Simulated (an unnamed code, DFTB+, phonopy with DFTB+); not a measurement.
# SrO (P6_3/mmc): cheap methods against DFT phonons, part 2 of 3

Wanted: phonons of SrO (P6_3/mmc) from tight binding beside DFT.

unnamed code; DFT LDA, scalar-relativistic, plane waves, PAW (first level; the others are named where they enter).

So far. Step 2 (A first look): A gap of 2.9 eV opens on this mesh, so the crystal is taken as an insulator; the start stands at -5.6 GPa. Step 4 (Tight relaxation): The pressure is down to 7.4e-5 GPa, small enough for phonons.

### Step 5. Linear response in the unnamed code

Linear response needs no supercell and no finite shift, so it serves as the reference. The response to a field is asked too, for the Born charges and infrared strengths. Its interpolated bands hold the LO-TO term, so only solved modes are compared with the displaced cells.

Contents of input.yaml:

```yaml
crystal:
  lattice:
    - [3.4776782581, 2.8e-09, 0.0]
    - [-1.7388391315, 3.0117577163, 0.0]
    - [0.0, 0.0, 6.0860098005]
  atoms:
    - { symbol: Sr, position: [0.3333333333, 0.6666666667, 0.25] }
    - { symbol: Sr, position: [0.6666666667, 0.3333333333, 0.75] }
    - { symbol: O, position: [0.0, 0.0, 0.0] }
    - { symbol: O, position: [0.0, 0.0, 0.5] }
kpoints:
  mp_grid: { grid: [6, 6, 4] }
hamiltonian:
  xc: lda
scf:
  occupations: { method: fixed }
output:
  eigenvalues: true
phonons:
  method: dfpt
  dielectric: true
  rigid_motions: translations
  qmesh: [3, 3, 2]
  temperatures: { t_max: 1000, t_step: 50 }
  qpath:
    path:
      - [[0.0, 0.0, 0.0], [0.5, 0.0, 0.0], [0.33333333, 0.33333333, 0.0], [0.0, 0.0, 0.0], [0.0, 0.0, 0.5], [0.5, 0.0, 0.5], [0.33333333, 0.33333333, 0.5], [0.0, 0.0, 0.5]]
      - [[0.5, 0.0, 0.5], [0.5, 0.0, 0.0]]
      - [[0.33333333, 0.33333333, 0.5], [0.33333333, 0.33333333, 0.0]]
    npoints: 12
```

Command:

```sh
$ dft run input.yaml --threads 2 --pin off --max-ram 5120MiB --backend cpu --events-out ev --progress --plain --runs-dir out
```

Numbers of over 12 decimals in the logs are rounded to 6 here.

Output:

```text
Warning: phonons: the dynamical matrix that this run interpolates holds no multipole term above the dipole-dipole one, and a site of this crystal is no centre of inversion, so its interpolated transverse optical and acoustic branches and sound speeds can stay off near Gamma, and the density of states and the thermodynamics with them. What a run solves at a wave vector of phonons.qpoints, Gamma apart, where the deck admits one, is free of this, and under fd what a larger phonons.supercell samples
[...]
Crystal: 4 atoms, lattice volume = 63.744 Å³
Basis set: ecut = 420 eV, 1275 PW (Γ), exchange–correlation on 48×48×96 points (8 copies of the dense FFT grid, shifted against one another)
Bands: 20, of which v1, the nominal top of the filled ones, is band 16 counted from 1 (15 counted from 0)
Symmetry: 24 space group operations
k-points: 47 of 144 (irreducible under 2 space group operations, time reversal used)
[...]
SCF iter   1: F=—  HF=-8005.383857 eV  |F-HF|=—  |Δ(HF+E_count)|=         —  Δρ=1.46e-2  dr2=1.35e-1  ethr=1.77e-3  ⟨swp⟩=6.1  Hψ=5130  notcnv=0  defer=47
[...]
SCF iter   8: F=-8005.354011 eV  HF=-8005.354011 eV  |F-HF|=1.36e-11  |Δ(HF+E_count)|=  4.91e-10  Δρ=2.98e-7  dr2=4.92e-11  ethr=1.00e-12  ⟨swp⟩=10.8  Hψ=7202  notcnv=0
SCF 1 converged in 8 iterations: F = -8005.354011 eV  dr2 = 4.92e-11
[...]
DFPT response loops at Γ: preconditioner auto → Resta (q_TF=auto, 2.432 Å⁻¹)  ε∞=4.5 (no band partly filled); β = 1.00, the filter's whole step (`scf.mixing.beta` (0.50) is not read by the response loops at its default; to damp them type it under 1.00, their step now; it binds the ground state too); Broyden in place of MSR1
── the response to a field inside a basis, on 6×6×4 k-points: an SCF that follows is theirs, and a resumed run solves both again ──
Bands: 17, of which v1, the nominal top of the filled ones, is band 16 counted from 1 (15 counted from 0)
k-points: 24 of 144 (irreducible under 8 space group operations)
[...]
Eigensolver: Dense (24 Hₖ)
SCF iter   1: F=—  HF=-8005.358535 eV  |F-HF|=—  |Δ(HF+E_count)|=         —  Δρ=6.04e-4  dr2=4.01e-5  ethr=1.00e-1
[...]
SCF iter   4: F=-8005.358520 eV  HF=-8005.358520 eV  |F-HF|=6.45e-10  |Δ(HF+E_count)|=   4.82e-7  Δρ=3.20e-6  dr2=3.23e-9  ethr=5.54e-9
SCF 1 converged in 4 iterations: F = -8005.358520 eV  dr2 = 3.23e-9
[...]
NSCF: frozen V_eff on 21 k-points
[...]
DFPT response loops at q = (0, 0, -0.5) (fractional): preconditioner auto → Resta (q_TF=auto, 2.432 Å⁻¹)  ε∞=4.5 (no band partly filled); β = 1.00, the filter's whole step (`scf.mixing.beta` (0.50) is not read by the response loops at its default; to damp them type it under 1.00, their step now; it binds the ground state too); Broyden in place of MSR1
[...]
SCF converged after 8 iterations
Free energy (F): -8005.354011 eV
[...]
Internal energy: -8005.354011 eV  (E = F + TS)
E sigma→0 (E₀):  -8005.354011 eV
Fermi energy:    8.843918 eV
[...]
--- Band table (eV; the first three rows and the last of 47) ---
  k-point 0: bands = [... 12 lower, 7.7114, 7.9541, 7.9541, 8.8439, 12.0826, 13.8613, 13.9394, 15.1220]
  k-point 1: bands = [... 12 lower, 7.7315, 7.9021, 7.9021, 8.2107, 12.6645, 13.8866, 14.2239, 15.4342]
  k-point 2: bands = [... 12 lower, 7.8001, 7.8001, 7.8001, 7.8001, 13.6443, 13.6443, 14.9640, 14.9640]
  k-point 46: bands = [... 12 lower, 7.3306, 7.6024, 8.0153, 8.2331, 12.6830, 14.1417, 15.4719, 16.4431]
--- Phonons (Γ-DFPT): 4 representative perturbations + reference, on 47 of 144 k-points (Σ response iterations 12) ---
  k mesh reduced under 2 symmetry operations, with k and −k counted as one. Each operation leaves every solved perturbation unchanged. A smaller set is not considered because the run solves the response to a homogeneous field
  ASR residual: 4.782e-4 → 0.000e0 eV/Å²; symmetrization residual: 5.288e-6 eV/Å²
  ASR residual per site (eV/Å²): 4.78e-4 4.78e-4 8.04e-5 8.04e-5
  Γ frequencies (cm⁻¹): 0.00 0.00 0.00 123.79 123.79 213.96 213.96 232.49 245.04 274.13 274.13 485.42
  ε∞ (high-frequency dielectric tensor):
        3.934026     0.000000     0.000000
        0.000000     3.934026     0.000000
        0.000000     0.000000     4.165518
  ε⁰ (static dielectric tensor: ions relaxed, cell fixed):
       11.575991     0.000000    -0.000000
        0.000000    11.575991     0.000000
       -0.000000     0.000000    18.593701
  ε⁰ − ε∞ (ionic part):
        7.641965     0.000000    -0.000000
        0.000000     7.641965     0.000000
       -0.000000     0.000000    14.428182
  softest optical mode at Γ: 123.79 cm⁻¹; the repairs (sum rule, projections) moved no ω² at Γ by more than (1.60 cm⁻¹)²
  Born effective charges Z* (e; rows j = field, columns β = displacement):
    site 0:
         2.24329    0.00000    0.00000
         0.00000    2.24329    0.00000
        -0.00000    0.00000    2.61422
    site 1:
         2.24329    0.00000    0.00000
         0.00000    2.24329    0.00000
        -0.00000    0.00000    2.61422
    site 2:
        -2.24329   -0.00000   -0.00000
        -0.00000   -2.24329   -0.00000
         0.00000    0.00000   -2.61422
    site 3:
        -2.24329   -0.00000   -0.00000
        -0.00000   -2.24329    0.00000
        -0.00000   -0.00000   -2.61422
  Z* charge neutrality: 1.862e-3 e pre-enforcement
  solved inside a basis spanned on kpoints, on 6×6×4 k-points, its susceptibility summed on 12×12×6: ε∞ is read to err by 1.2e-2, Z* by 1.6e-2 e (field_mesh: kpoints solves on kpoints); Z* is corrected for what the basis lacks
  optical modes at Γ without the LO–TO term, one row a degenerate level:
      ω (cm⁻¹)  modes    IR ((D/Å)²/amu)
        123.79      2             0.0000
        213.96      2             0.0000
        232.49      1            23.3089
        245.04      1             0.0000
        274.13      2            34.3272
        485.42      1             0.0000
  optical modes at Γ + LO–TO along q̂ = [1.0000, 0.0000, 0.0000]:
      ω (cm⁻¹)  modes    IR ((D/Å)²/amu)
        123.79      2             0.0000
        213.96      2             0.0000
        232.49      1            23.3089
        245.04      1             0.0000
        274.13      1            17.1636
        470.24      1            17.1636
        485.42      1             0.0000
  optical modes at Γ + LO–TO along q̂ = [0.0000, 1.0000, 0.0000]:
      ω (cm⁻¹)  modes    IR ((D/Å)²/amu)
        123.79      2             0.0000
        213.96      2             0.0000
        232.49      1            23.3089
        245.04      1             0.0000
        274.13      1            17.1636
        470.24      1            17.1636
        485.42      1             0.0000
  optical modes at Γ + LO–TO along q̂ = [0.0000, 0.0000, 1.0000]:
      ω (cm⁻¹)  modes    IR ((D/Å)²/amu)
        123.79      2             0.0000
        213.96      2             0.0000
        245.04      1             0.0000
        274.13      2            34.3272
        485.42      1             0.0000
        491.20      1            23.3089
--- Phonons (arbitrary-q DFPT): 6 irreducible q on the 3×3×2 mesh ---
  q = [0.0000, 0.0000, 0.0000] (star 1, of the zone-centre solve; hermiticity 8.61e-7, symmetrization 4.23e-7): -0.00 0.00 0.00 123.79 123.79 213.96 213.96 232.49 245.04 274.13 274.13 485.42
  q = [0.0000, 0.0000, -0.5000] (star 1, 4 solved perturbations in 131 linear systems a pass and spin channel, the states on 47 of 144 k-point pairs; hermiticity 9.13e-8, symmetrization 4.56e-8): 76.41 76.41 76.41 76.41 170.20 170.20 251.13 251.13 251.13 251.13 490.52 490.52
[...]
sum rule: each row above includes the acoustic sum rule's correction from the zone centre's row sums; it moved no ω² by more than (1.22 cm⁻¹)²
  mesh force constants: q→R imaginary residual 1.44e-16; ASR residual 4.782e-4 → 0.000e0 eV/Å²; symmetrization residual 1.066e-14 eV/Å²
  interpolated dispersion: 112 rows × 12 modes
  density of states and harmonic sums: on the 21×21×10 q-mesh, interpolated from the force constants of a 3×3×2 supercell (with the dipole–dipole term)
  largest difference from the sums on the solved wave vectors: F 3.43e-2 eV, S 4.88e-5 and C_V 1.42e-5 eV/K
  zero-point energy: 0.173759 eV/cell   skipped modes (ω ≤ 0): 3   left out of the sums: 5.67e-5 of the cell's modes: C_V's classical limit lies that fraction below 3 k_B per atom; for a crystal, a wire or a layer, F and S can be off by more, and a phonons.interpolated_qmesh denser along its periods is the remedy for the sampling
```

It took 59 s on 2 threads of Intel Xeon Platinum 8488C (Sapphire Rapids), shared host; peak memory 0.67 GiB.

Numbers from this step:

* sum-rule residual before enforcement: 4.78e-4 eV/Å²
* miss of the charge sum rule: 0.001862 e
* estimated error of the dielectric tensor: 0.01176
* estimated error of the Born charges: 0.01639 e
* lowest frequency on the path: 0 cm⁻¹
* share of modes beyond 3i cm⁻¹ on the dense interpolated mesh: 0
* mean frequency: 233.6 cm⁻¹
* Debye temperature (second moment): 476 K
* logarithmic mean frequency: 208.7 cm⁻¹
* highest optical zone-centre mode (no LO-TO term): 485.4 cm⁻¹
* lowest optical zone-centre mode: 123.8 cm⁻¹
* mean high-frequency dielectric constant: 4.011
* largest Born charge in size (third of the trace): 2.367 e
* mean static dielectric constant: 13.92

Frequencies (cm⁻¹) at each irreducible wavevector; negative means imaginary. Frequencies by wavevector:

| q (fractions) | star | mode 1 | mode 2 | mode 3 | mode 4 | mode 10 | mode 11 | mode 12 |
| --- | --- | --- | --- | --- | --- | --- | --- | --- |
| 0 0 0 | 1 | 0 | 0 | 0 | 123.8 | 274.1 | 274.1 | 485.4 |
| 0 0 -0.5 | 1 | 76.41 | 76.41 | 76.41 | 76.41 | 251.1 | 490.5 | 490.5 |
| 0 0.3333 0 | 6 | 93.33 | 94.48 | 133.1 | 173.3 | 291.9 | 402.1 | 451.7 |
| 0 0.3333 -0.5 | 6 | 116 | 116 | 128 | 128 | 319.4 | 404.2 | 404.2 |
| 0.3333 0.3333 0 | 2 | 135.9 | 135.9 | 156.1 | 180.9 | 351.9 | 351.9 | 381.2 |
| 0.3333 0.3333 -0.5 | 2 | 122.3 | 122.3 | 180.5 | 180.5 | 332.2 | 365.1 | 365.1 |

No LO-TO term; unit eigenvectors of the mass-weighted matrix. Modes at Γ, with each element's share of the kinetic energy:

| mode | frequency (cm⁻¹) | Sr % | O % |
| --- | --- | --- | --- |
| 1 | 0.0 | 85 | 15 |
| 2 | 0.0 | 85 | 15 |
| 3 | 0.0 | 85 | 15 |
| 4 | 123.8 | 100 | 0 |
| 5 | 123.8 | 100 | 0 |
| 6 | 214.0 | 0 | 100 |
| 7 | 214.0 | 0 | 100 |
| 8 | 232.5 | 15 | 85 |
| 9 | 245.0 | 100 | 0 |
| 10 | 274.1 | 15 | 85 |
| 11 | 274.1 | 15 | 85 |
| 12 | 485.4 | 0 | 100 |

Displacements in mode 4 (123.8 cm⁻¹), the largest set to 1:
```
Sr1 -0.44  1.00  0.00
Sr2  0.44 -1.00  0.00
O3   0.00  0.00  0.00
O4   0.00  0.00  0.00
```

Displacements in mode 6 (214.0 cm⁻¹), the largest set to 1:
```
Sr1  0.00  0.00  0.00
Sr2  0.00  0.00  0.00
O3   1.00 -0.75  0.00
O4  -1.00  0.75  0.00
```

Transverse modes. Lines of the infrared spectrum (strongest = 100):

| position (cm⁻¹) | label | IR intensity ((D/Å)²/amu), degenerate modes summed, relative |
| --- | --- | --- |
| 124 | E2g | 0.0 |
| 214 | E2u | 0.0 |
| 232 | A2u | 68 |
| 245 | B1g | 0.0 |
| 274 | E1u | 100 |
| 485 | B2u | 0.0 |

The lowest mode on the 3×3×2 mesh, acoustic ones at Γ apart, lies at 76 cm⁻¹.

### Step 6. Relaxing the cell, DFTB+ GFN1-xTB

A level has its own equilibrium cell, which is sought here; levels that aren't relaxed below take the first one's cell. Extended tight binding keeps a minimal basis and fitted matrix elements, to save cost against DFT; its parameters were fitted to molecules.

This step: GFN1-xTB tight binding, periodic (DFTB+ 25.1).

Contents of relax.py:

```python
import os
import numpy as np
from ase.io import read, write
from ase.units import Rydberg
from ase.calculators.dftb import Dftb
from ase.constraints import FixSymmetry
from ase.optimize import BFGS
from ase.filters import FrechetCellFilter

def calculator(label):
    return Dftb(label=label, directory=label, kpts={'size': (6, 6, 4), 'gamma': True}, Hamiltonian_='xTB', Hamiltonian_Method='GFN1-xTB', Hamiltonian_SCCTolerance=1e-8, Hamiltonian_MaxSCCIterations=200, Hamiltonian_Filling='Fermi { Temperature [K] = 300 }', Hamiltonian_Mixer='Broyden { MixingParameter = 0.1 }')

atoms = read('POSCAR')
atoms.set_constraint(FixSymmetry(atoms))
atoms.calc = calculator('relax')
opt = BFGS(FrechetCellFilter(atoms), trajectory='relax.traj')
if not opt.run(fmax=0.002, steps=60):
    raise RuntimeError('relaxation not converged')
print('cell', atoms.cell.cellpar().round(4), 'volume per atom', round(atoms.get_volume() / len(atoms), 4))
atoms.set_constraint()
if not os.environ.get('OMPI_COMM_WORLD_RANK', '0').strip('0'):
    write('POSCAR_relaxed', atoms, format='vasp', direct=True, parallel=False)
```

Contents of POSCAR:

```
Sr O 
 1.0000000000000000
     3.4776782581439556    0.0000000028143672   -0.0000000000000000
    -1.7388391315092913    3.0117577163342983   -0.0000000000000000
    -0.0000000000000000   -0.0000000000000000    6.0860098004780427
 Sr  O  
   2   2
Direct
  0.3333333333333333  0.6666666666666667  0.2500000000000000
  0.6666666666666667  0.3333333333333331  0.7499999999999999
  0.0000000000000000  0.0000000000000000  0.0000000000000000
  0.0000000000000000  0.0000000000000000  0.5000000000000000
```

Command:

```sh
$ OMP_NUM_THREADS=2 python relax.py
```

Output:

```text
[clock times left out]
Step          Energy          fmax
BFGS:    0     -296.007439        4.903464
BFGS:    1     -296.351821        3.315419
BFGS:    2     -296.507526        4.340127
BFGS:    3     -296.819854        4.637910
BFGS:    4     -296.310931       12.218353
BFGS:    5     -298.108117        1.658917
BFGS:    6     -298.058596        1.804132
BFGS:    7     -298.204037        0.547746
BFGS:    8     -298.206211        0.290735
BFGS:    9     -298.206923        0.026522
BFGS:   10     -298.206928        0.000585
cell [  3.7875   3.7875   5.6969  90.      90.     120.    ] volume per atom 17.6933
```

Step by step:

| step | energy less that of the first step (eV) | volume (Å³) |
| --- | --- | --- |
| 1 | 0.0000 | 63.74 |
| 2 | -0.3444 | 63.08 |
| 3 | -0.5001 | 62.56 |
| 4 | -0.8124 | 63.78 |
| 5 | -0.3035 | 71.55 |
| 6 | -2.1007 | 69.47 |
| 7 | -2.0512 | 72.28 |
| 8 | -2.1966 | 70.80 |
| 9 | -2.1988 | 70.75 |
| 10 | -2.1995 | 70.77 |
| 11 | -2.1995 | 70.77 |

| conventional cell, symmetrised | before | after | change |
| --- | --- | --- | --- |
| a (Å) | 3.478 | 3.787 | +8.9 % |
| b (Å) | 3.478 | 3.787 | +8.9 % |
| c (Å) | 6.086 | 5.697 | -6.4 % |
| volume (Å³/atom) | 15.94 | 17.69 | +11.0 % |

The relaxed structure:

```cif
data_structure
_symmetry_space_group_name_H-M 'P 1'
_symmetry_Int_Tables_number 1
_cell_length_a 3.7875
_cell_length_b 3.7875
_cell_length_c 5.6969
_cell_angle_alpha 90.000
_cell_angle_beta 90.000
_cell_angle_gamma 120.000
_cell_volume 70.77
loop_
_atom_site_label
_atom_site_type_symbol
_atom_site_fract_x
_atom_site_fract_y
_atom_site_fract_z
_atom_site_occupancy
Sr1 Sr 0.33333 0.66667 0.25000 1
Sr2 Sr 0.66667 0.33333 0.75000 1
O3 O 0.00000 0.00000 0.00000 1
O4 O 0.00000 0.00000 0.50000 1
```

Numbers from this step:

| Item | Value |
| --- | --- |
| volume per atom | 17.69 Å³ |

Its volume is 11.0 % above that of the first level.

### Step 7. Forces on displaced supercells, DFTB+ GFN1-xTB (own cell)

Moving one atom of a 3×3×2 supercell by 0.03 Å and reading all forces gives a row of force constants; symmetry keeps the number of cells small.

Contents of forces.py:

```python
import os
import numpy as np
from ase.io import read, write
from ase.units import Rydberg
from ase.calculators.dftb import Dftb
from glob import glob

def calculator(label):
    return Dftb(label=label, directory=label, kpts={'size': (2, 2, 2), 'gamma': True}, Hamiltonian_='xTB', Hamiltonian_Method='GFN1-xTB', Hamiltonian_SCCTolerance=1e-8, Hamiltonian_MaxSCCIterations=200, Hamiltonian_Filling='Fermi { Temperature [K] = 300 }', Hamiltonian_Mixer='Broyden { MixingParameter = 0.1 }')

forces = []
for name in sorted(glob('POSCAR-*')):
    atoms = read(name, format='vasp')
    atoms.calc = calculator(name.replace('POSCAR', 'disp'))
    forces.append(atoms.get_forces())
    print(name, 'energy', round(atoms.get_potential_energy(), 6), 'eV  largest force', round(float(abs(forces[-1]).max()), 5), 'eV/A', flush=True)
np.save('forces.npy', np.array(forces))
```

Contents of POSCAR:

```
Sr O 
 1.0000000000000000
     3.7874645656278743    0.0000000000000000    0.0000000000000000
    -1.8937322828139376    3.2800405297671338    0.0000000000000000
     0.0000000000000000    0.0000000000000000    5.6969458999999993
 Sr  O  
   2   2
Direct
  0.3333333333333333  0.6666666666666666  0.2500000000000000
  0.6666666666666666  0.3333333333333333  0.7500000000000000
  0.0000000000000000  0.0000000000000000  0.0000000000000000
  0.0000000000000000  0.0000000000000000  0.5000000000000000
```

Contents of displace.py:

```python
import phonopy
from phonopy.interface.calculator import read_crystal_structure, write_supercells_with_displacements
cell, info = read_crystal_structure('POSCAR', interface_mode='vasp')
ph = phonopy.Phonopy(cell, supercell_matrix=[3, 3, 2], primitive_matrix='P')
ph.generate_displacements(distance=0.03)
write_supercells_with_displacements('vasp', ph.supercell, ph.supercells_with_displacements)
ph.save('phonopy_disp.yaml')
print(len(ph.supercells_with_displacements), 'displaced supercells of', len(ph.supercell), 'atoms')
```

Command:

```sh
$ python displace.py
$ OMP_NUM_THREADS=2 python forces.py
```

Output:

```text
POSCAR-001 energy -5367.698206 eV  largest force 1.47327 eV/A
POSCAR-002 energy -5367.714852 eV  largest force 0.78179 eV/A
```

The largest force components lie between 0.78 and 1.5 eV/Å.

[end of part 2 of 3]

[Host names and launcher messages were left out of these logs when they were recorded.]

[Logs are printed without paths, hosts, clocks, repeated set-up lines and the standing remarks that a program may print on its own settings, such as how far it seeks lower states.]

[Hosts, paths, dates, database ids (printed as entryN), source tags and the programs' standing remarks are cut or masked in the printed files.]
